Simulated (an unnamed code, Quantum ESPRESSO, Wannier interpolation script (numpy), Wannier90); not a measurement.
# AgI: spin Hall conductivity from Wannier functions, part 2 of 2

How well does AgI turn a charge current into a spin current?

Quantum ESPRESSO and Wannier90; PBE, plane waves, spinors with spin–orbit coupling; Wannier interpolation.

So far. Step 2 (The state with spin–orbit coupling): The run, held to time reversal, converged; its Fermi energy lies at 10.39 eV on this program's zero.

The database entry behind the starting cell lists a pressure of 6.4 GPa, so it need not match the best structure at ambient conditions.

### Step 7. Check of the interpolation

Level of this step: PBE plane-wave DFT on spinors with spin-orbit coupling, PseudoDojo norm-conserving fully relativistic potentials; Wannier interpolation (Wannier90).

Before any sum the model is held against the path.

Contents of w.win:

```
(the same file with)
geninterp = true
```

On the command line:

```console
> OMP_NUM_THREADS=1 postw90.x w > geninterp.out
```

The program printed:

```text
[excerpt: banners, tables of k-points and intermediate centres left out]
                                    SYSTEM
                                    ------
                              Lattice Vectors (Ang)
                    a_1     0.000000   2.928500   2.928500
                    a_2     2.928500   0.000000   2.928500
                    a_3     2.928500   2.928500   0.000000
                   Unit Cell Volume:      50.23029  (Ang^3)
                        Reciprocal-Space Vectors (Ang^-1)
                    b_1    -1.072765   1.072765   1.072765
                    b_2     1.072765  -1.072765   1.072765
                    b_3     1.072765   1.072765  -1.072765
 *----------------------------------------------------------------------------*
 |   Site       Fractional Coordinate          Cartesian Coordinate (Ang)     |
 +----------------------------------------------------------------------------+
 | ag   1   0.50000   0.50000   0.50000   |    2.92850   2.92850   2.92850    |
 | i    1   0.00000   0.00000   0.00000   |    0.00000   0.00000   0.00000    |
 *----------------------------------------------------------------------------*
 *-------------------------------- POSTW90 -----------------------------------*
 |  Number of Wannier Functions               :                20             |
 |  Number of electrons per state             :                 1             |
 |  Scissor shift applied to conduction bands :             0.000             |
 |  Number of valence bands                   :       not defined             |
 |  Fermi energy (eV)                         :             0.000             |
 |  Output verbosity (1=low, 5=high)          :                 1             |
 |  Timing Level (1=low, 5=high)              :                 1             |
[... cut ...]
 |  Global interpolation k-points defined     :                 F             |
 *----------------------------------------------------------------------------*
 *----------------------------------------------------------------------------*
 *------------------------Generic Band Interpolation--------------------------*
 |  Compute Properties at given k-points      :                 T             |
 |  Calculate band gradients                  :                 F             |
 |  Write data into a single file             :                 T             |
 *----------------------------------------------------------------------------*
 *---------------------------------- K-MESH ----------------------------------*
 +----------------------------------------------------------------------------+
 |                    Distance to Nearest-Neighbour Shells                    |
 |                    ------------------------------------                    |
 |          Shell             Distance (Ang^-1)          Multiplicity         |
 |          -----             -----------------          ------------         |
 +----------------------------------------------------------------------------+
 | The b-vectors are chosen automatically                                     |
 | The following shells are used:                       1                     |
 +----------------------------------------------------------------------------+
 |                        Shell   # Nearest-Neighbours                        |
 |                        -----   --------------------                        |
 |                          1               8                                 |
 +----------------------------------------------------------------------------+
 | Completeness relation is fully satisfied [Eq. (B1), PRB 56, 12847 (1997)]  |
 +----------------------------------------------------------------------------+
 |                  b_k Vectors (Ang^-1) and Weights (Ang^2)                  |
 |                  ----------------------------------------                  |
 |            No.         b_k(x)      b_k(y)      b_k(z)        w_b           |
 |            ---        --------------------------------     --------        |
 +----------------------------------------------------------------------------+
 |                           b_k Directions (Ang^-1)                          |
 |                           -----------------------                          |
 |            No.           x           y           z                         |
 |            ---        --------------------------------                     |
 +----------------------------------------------------------------------------+
 Reading restart information from file w.chk :
 written on   at 19:28:34 ... done
 *---------------------------------------------------------------------------*
 |                      Generic Band Interpolation routines                  |
 *---------------------------------------------------------------------------*
 |                                All done.                                  |
 *---------------------------------------------------------------------------*
 *===========================================================================*
 *===========================================================================*
 All done: postw90 exiting
```

Hardware: 1 MPI rank of Arm Neoverse V2, shared host.

Wannier model against the run's bands. The electronic bands at the labelled points (eV, zero at the Fermi level; # counts the bands kept):

```
  point    #11    #12    #13    #14    #15    #16   #17   #18
      Γ  -2.80  -2.80  -1.62  -1.62  -1.62  -1.62  0.93  0.93
halfway  -2.72  -2.72  -2.33  -2.33  -2.06  -2.06  2.71  2.71
      X  -3.51  -3.51  -3.24  -3.24  -3.05  -3.05  0.03  0.03
halfway  -3.47  -3.47  -3.12  -3.12  -2.72  -2.72  0.54  0.54
      U  -3.34  -3.34  -3.10  -3.10  -1.84  -1.84  1.85  1.85
halfway  -3.31  -3.31  -2.81  -2.81  -2.25  -2.25  3.05  3.05
      K  -3.34  -3.34  -3.10  -3.10  -1.84  -1.84  1.85  1.85
halfway  -3.05  -3.05  -2.30  -2.30  -0.50  -0.50  4.62  4.62
      Γ  -2.80  -2.80  -1.62  -1.62  -1.62  -1.62  0.93  0.93
halfway  -3.29  -3.29  -1.32  -1.32  -0.79  -0.79  4.39  4.39
      L  -3.30  -3.30  -0.52  -0.52  -0.03  -0.03  6.43  6.43
```

The same for DFT:

```
point    #11    #12    #13    #14    #15    #16   #17   #18
    Γ  -2.80  -2.80  -1.62  -1.62  -1.62  -1.62  0.93  0.93
    X  -3.51  -3.51  -3.24  -3.24  -3.05  -3.05  0.03  0.03
    U  -3.31  -3.31  -3.08  -3.08  -1.92  -1.92  1.64  1.64
    K  -3.31  -3.31  -3.08  -3.08  -1.92  -1.92  1.64  1.64
    Γ  -2.80  -2.80  -1.62  -1.62  -1.62  -1.62  0.93  0.93
    L  -3.30  -3.30  -0.52  -0.52  -0.03  -0.03  2.70  2.70
```

Numbers from this step:

* miss along the path near the Fermi energy, r.m.s.: 0.0808 eV
* miss along the path near the Fermi energy, largest: 0.294 eV

### Step 8. Sums over the zone

The spin Berry curvature peaks sharply where spin–orbit coupling splits states near the Fermi energy, so the sum is repeated on finer meshes, and a temperature smooths the occupation step.

A script takes Wannier90's subspace and gauge as they are, with no iterations of its own, and reads the exact spin matrices. Pairs of states closer than 0.02 eV are damped in the spin and orbital sums (the key broadening serves the optics alone). Meshes are rounded to multiples of the Wannier mesh, and the results are averaged over the point group, which imposes its zeros and equalities. 

Contents of berry.in:

```
seed = w
model = wannier90
reduce_mesh = true
fermi_energy = 10.37697
temperature = 300
threads = 2
meshes = 28 28 28  60 60 60  92 92 92
outer_window = -3.94 19.62
frozen_window = -3.94 10.3
broadening = 0.1
```

On the command line:

```console
> python berry.py berry.in
```

The program printed:

```text
Wannier interpolation of Berry-phase quantities

 bands 32, functions 20, k-points 64 (4 4 4), neighbours 8
 states in the outer window: 22 to 30; frozen: 16 to 18
 subspace: Omega_I = 23.5812 A^2 [...]; least singular value of the projections 4.17e-01; [...]; share on the trial orbitals 0.9841
 total spread 29.3472 A^2
   n      centre (A)                     spread (A^2)
   1    2.9285    2.9285    2.9285     3.0801
   2    2.9285    2.9285    2.9285     3.0801
   3    2.9285    2.9285    2.9285     0.7582
   4    2.9285    2.9285    2.9285     0.7582
   5    2.9285    2.9285    2.9285     0.7371
   6    2.9285    2.9285    2.9285     0.7371
[...]
sums are averaged over 96 operations of the point group (48 with time reversal)
 model ready after 0 s

 anomalous Hall conductivity at the Fermi level (S/cm)
   mesh            T = 0: yz          zx          xy    |  T: yz          zx          xy       seconds   points summed
   28   28   28          0.0         0.0         0.0  |         0.0         0.0         0.0       7.6     21952
   60   60   60          0.0         0.0         0.0  |         0.0         0.0         0.0       2.8      7680
   92   92   92          0.0         0.0         0.0  |         0.0         0.0         0.0       8.1     23296
 mesh 28 28 28: spin Hall z:xy x:yz y:zx      -7.4      -7.4      -7.4; orbital      54.9      54.9      54.9; Nernst   0.000   0.000   0.000
 mesh 60 60 60: spin Hall z:xy x:yz y:zx      -7.4      -7.4      -7.4; orbital      54.9      54.9      54.9; Nernst   0.000   0.000   0.000
 mesh 92 92 92: spin Hall z:xy x:yz y:zx      -7.4      -7.4      -7.4; orbital      54.9      54.9      54.9; Nernst   0.000   0.000   0.000
 largest part removed by the averaging on the shifted mesh 28 28 28 (noise of model and mesh): ahc 0, shc 0, ohc 0

 at the Fermi level, T = 300 K: states below 18.000, density of states 0.046 /eV a cell
[...]
plasma energies xx yy zz (eV):    0.326    0.326    0.326
[...]
spin Hall conductivity ((hbar/e) S/cm); rows current, columns field
   x         0.0        0.0        0.0
             0.0        0.0       -7.4
             0.0        7.4        0.0
   y         0.0        0.0        7.4
             0.0        0.0        0.0
            -7.4        0.0        0.0
   z         0.0       -7.4        0.0
             7.4        0.0        0.0
             0.0        0.0        0.0
 orbital (atom-centred) Hall conductivity ((hbar/e) S/cm); rows current, columns field
   x         0.0        0.0        0.0
             0.0        0.0       54.9
             0.0      -54.9        0.0
   y         0.0        0.0      -54.9
             0.0        0.0        0.0
            54.9        0.0        0.0
   z         0.0       54.9        0.0
           -54.9        0.0        0.0
             0.0        0.0        0.0
[...]
done after 19 s
```

Wall time 19 s (2 threads); peak memory 0.16 GiB; 37 s of CPU time.

The model misses the run's bands near the Fermi energy by more than 50 meV r.m.s. or 400 meV, so its sums are not taken as properties.

Numbers from this step:

```yaml
least_singular_value_of_the_projections: 0.4168
miss_along_the_path_near_the_fermi_energy_r_m_s: 0.0808 eV
miss_along_the_path_near_the_fermi_energy_largest: 0.294 eV
```

### Step 9. Spin Hall conductivity by postw90

postw90 gives one component by its own formula, as a check of size and sign.

Contents of w.win:

```
(the same file with)
berry = true
berry_task = shc
shc_method = qiao
berry_kmesh = 20 20 20
shc_alpha = 1
shc_beta = 2
shc_gamma = 3
kubo_adpt_smr = false
kubo_smr_fixed_en_width = 0.05
fermi_energy_min = 9.3770
fermi_energy_max = 11.3770
fermi_energy_step = 0.1
```

On the command line:

```console
> OMP_NUM_THREADS=1 mpirun -n 2 postw90.x w > shc.out
```

The program printed:

```text
[excerpt: banners, tables of k-points and intermediate centres left out]
                                    SYSTEM
                                    ------
                              Lattice Vectors (Ang)
                    a_1     0.000000   2.928500   2.928500
                    a_2     2.928500   0.000000   2.928500
                    a_3     2.928500   2.928500   0.000000
                   Unit Cell Volume:      50.23029  (Ang^3)
                        Reciprocal-Space Vectors (Ang^-1)
                    b_1    -1.072765   1.072765   1.072765
                    b_2     1.072765  -1.072765   1.072765
                    b_3     1.072765   1.072765  -1.072765
 *----------------------------------------------------------------------------*
 |   Site       Fractional Coordinate          Cartesian Coordinate (Ang)     |
 +----------------------------------------------------------------------------+
 | ag   1   0.50000   0.50000   0.50000   |    2.92850   2.92850   2.92850    |
 | i    1   0.00000   0.00000   0.00000   |    0.00000   0.00000   0.00000    |
 *----------------------------------------------------------------------------*
 *-------------------------------- POSTW90 -----------------------------------*
 |  Number of Wannier Functions               :                20             |
 |  Number of electrons per state             :                 1             |
 |  Scissor shift applied to conduction bands :             0.000             |
 |  Number of valence bands                   :       not defined             |
 |  Fermi energy     :      21 steps from    9.377 to   11.377 eV             |
 |  Output verbosity (1=low, 5=high)          :                 1             |
 |  Timing Level (1=low, 5=high)              :                 1             |
[... cut ...]
 +----------------------------------------------------------------------------+
 | Completeness relation is fully satisfied [Eq. (B1), PRB 56, 12847 (1997)]  |
 +----------------------------------------------------------------------------+
 |                  b_k Vectors (Ang^-1) and Weights (Ang^2)                  |
 |                  ----------------------------------------                  |
 |            No.         b_k(x)      b_k(y)      b_k(z)        w_b           |
 |            ---        --------------------------------     --------        |
 +----------------------------------------------------------------------------+
 |                           b_k Directions (Ang^-1)                          |
 |                           -----------------------                          |
 |            No.           x           y           z                         |
 |            ---        --------------------------------                     |
 +----------------------------------------------------------------------------+
 Reading restart information from file w.chk :
 written on   at 19:28:34 ... done
 Reading overlaps from w.mmn in get_AA_R
 Reading spin matrices from w.spn in get_SS_R : Created
 Reading spin matrices from w.spn in get_SHC_R : Created
 Reading overlaps from w.mmn in get_SHC_R
 Properties calculated in module  b e r r y
   * Spin Hall Conductivity
     Qiao's SHC (Phys.Rev.B 98.214402)
     Fermi energy scan
 Calculation started
 Interpolation grid: 20 20 20
 Using fixed smearing
       fixed smearing width    0.050 eV
 Output data files related to Spin Hall conductivity:
   * w-shc-fermiscan.dat
 All done: postw90 exiting
```

T = 0 K, mesh [20, 20, 20]; the frozen window ends at -0.1 eV, and values beyond are untested. The spin Hall conductivity, z:xy by shift of the Fermi energy, zero at the Fermi energy typed for the model:

```
shift of the Fermi energy (eV)  spin Hall conductivity, z:xy ((hbar/e) S/cm)
                        -1.000                                          11.3
                        -0.900                                          -4.2
                        -0.800                                           1.8
                        -0.700                                          -5.3
                        -0.600                                           1.4
                        -0.500                                          -3.1
                        -0.400                                           3.8
                        -0.300                                          -4.1
                        -0.200                                          -7.1
                        -0.100                                          -5.1
                         0.000                                          -4.5
                         0.100                                          -4.2
                         0.200                                          -2.6
                         0.300                                          -2.3
                         0.400                                          -1.4
                         0.500                                          -0.6
                         0.600                                             0
                         0.700                                             0
                         0.800                                             0
                         0.900                                             0
                         1.000                                             0
```

The scan is centred on the Fermi energy typed for the model. At zero temperature and on this coarse mesh it is a rough check.

### Step 10. What came out

```json
{
 "Hall conductivities": "none obtained"
}
```

What this shows: No Hall value is taken from this chain: the model missed its limits, as told above.

[Logs and program files are shortened in this print: banners, set-up blocks, solver, clock and traceback lines can be left out without a mark of their own.]

[Logs are printed without paths, hosts, clocks, repeated set-up lines and the standing remarks that a program may print on its own settings, such as how far it seeks lower states.]

[Hosts, paths, dates, database ids (printed as entryN), source tags and the programs' standing remarks are cut or masked in the printed files.]

[Where a cell is said to come from a database of computed structures, the database is the Materials Project.]

[Lattice constants of own cells that a recipe calls measured were typed without a cited source.]

[This study's Quantum ESPRESSO runs used version 7.5.]
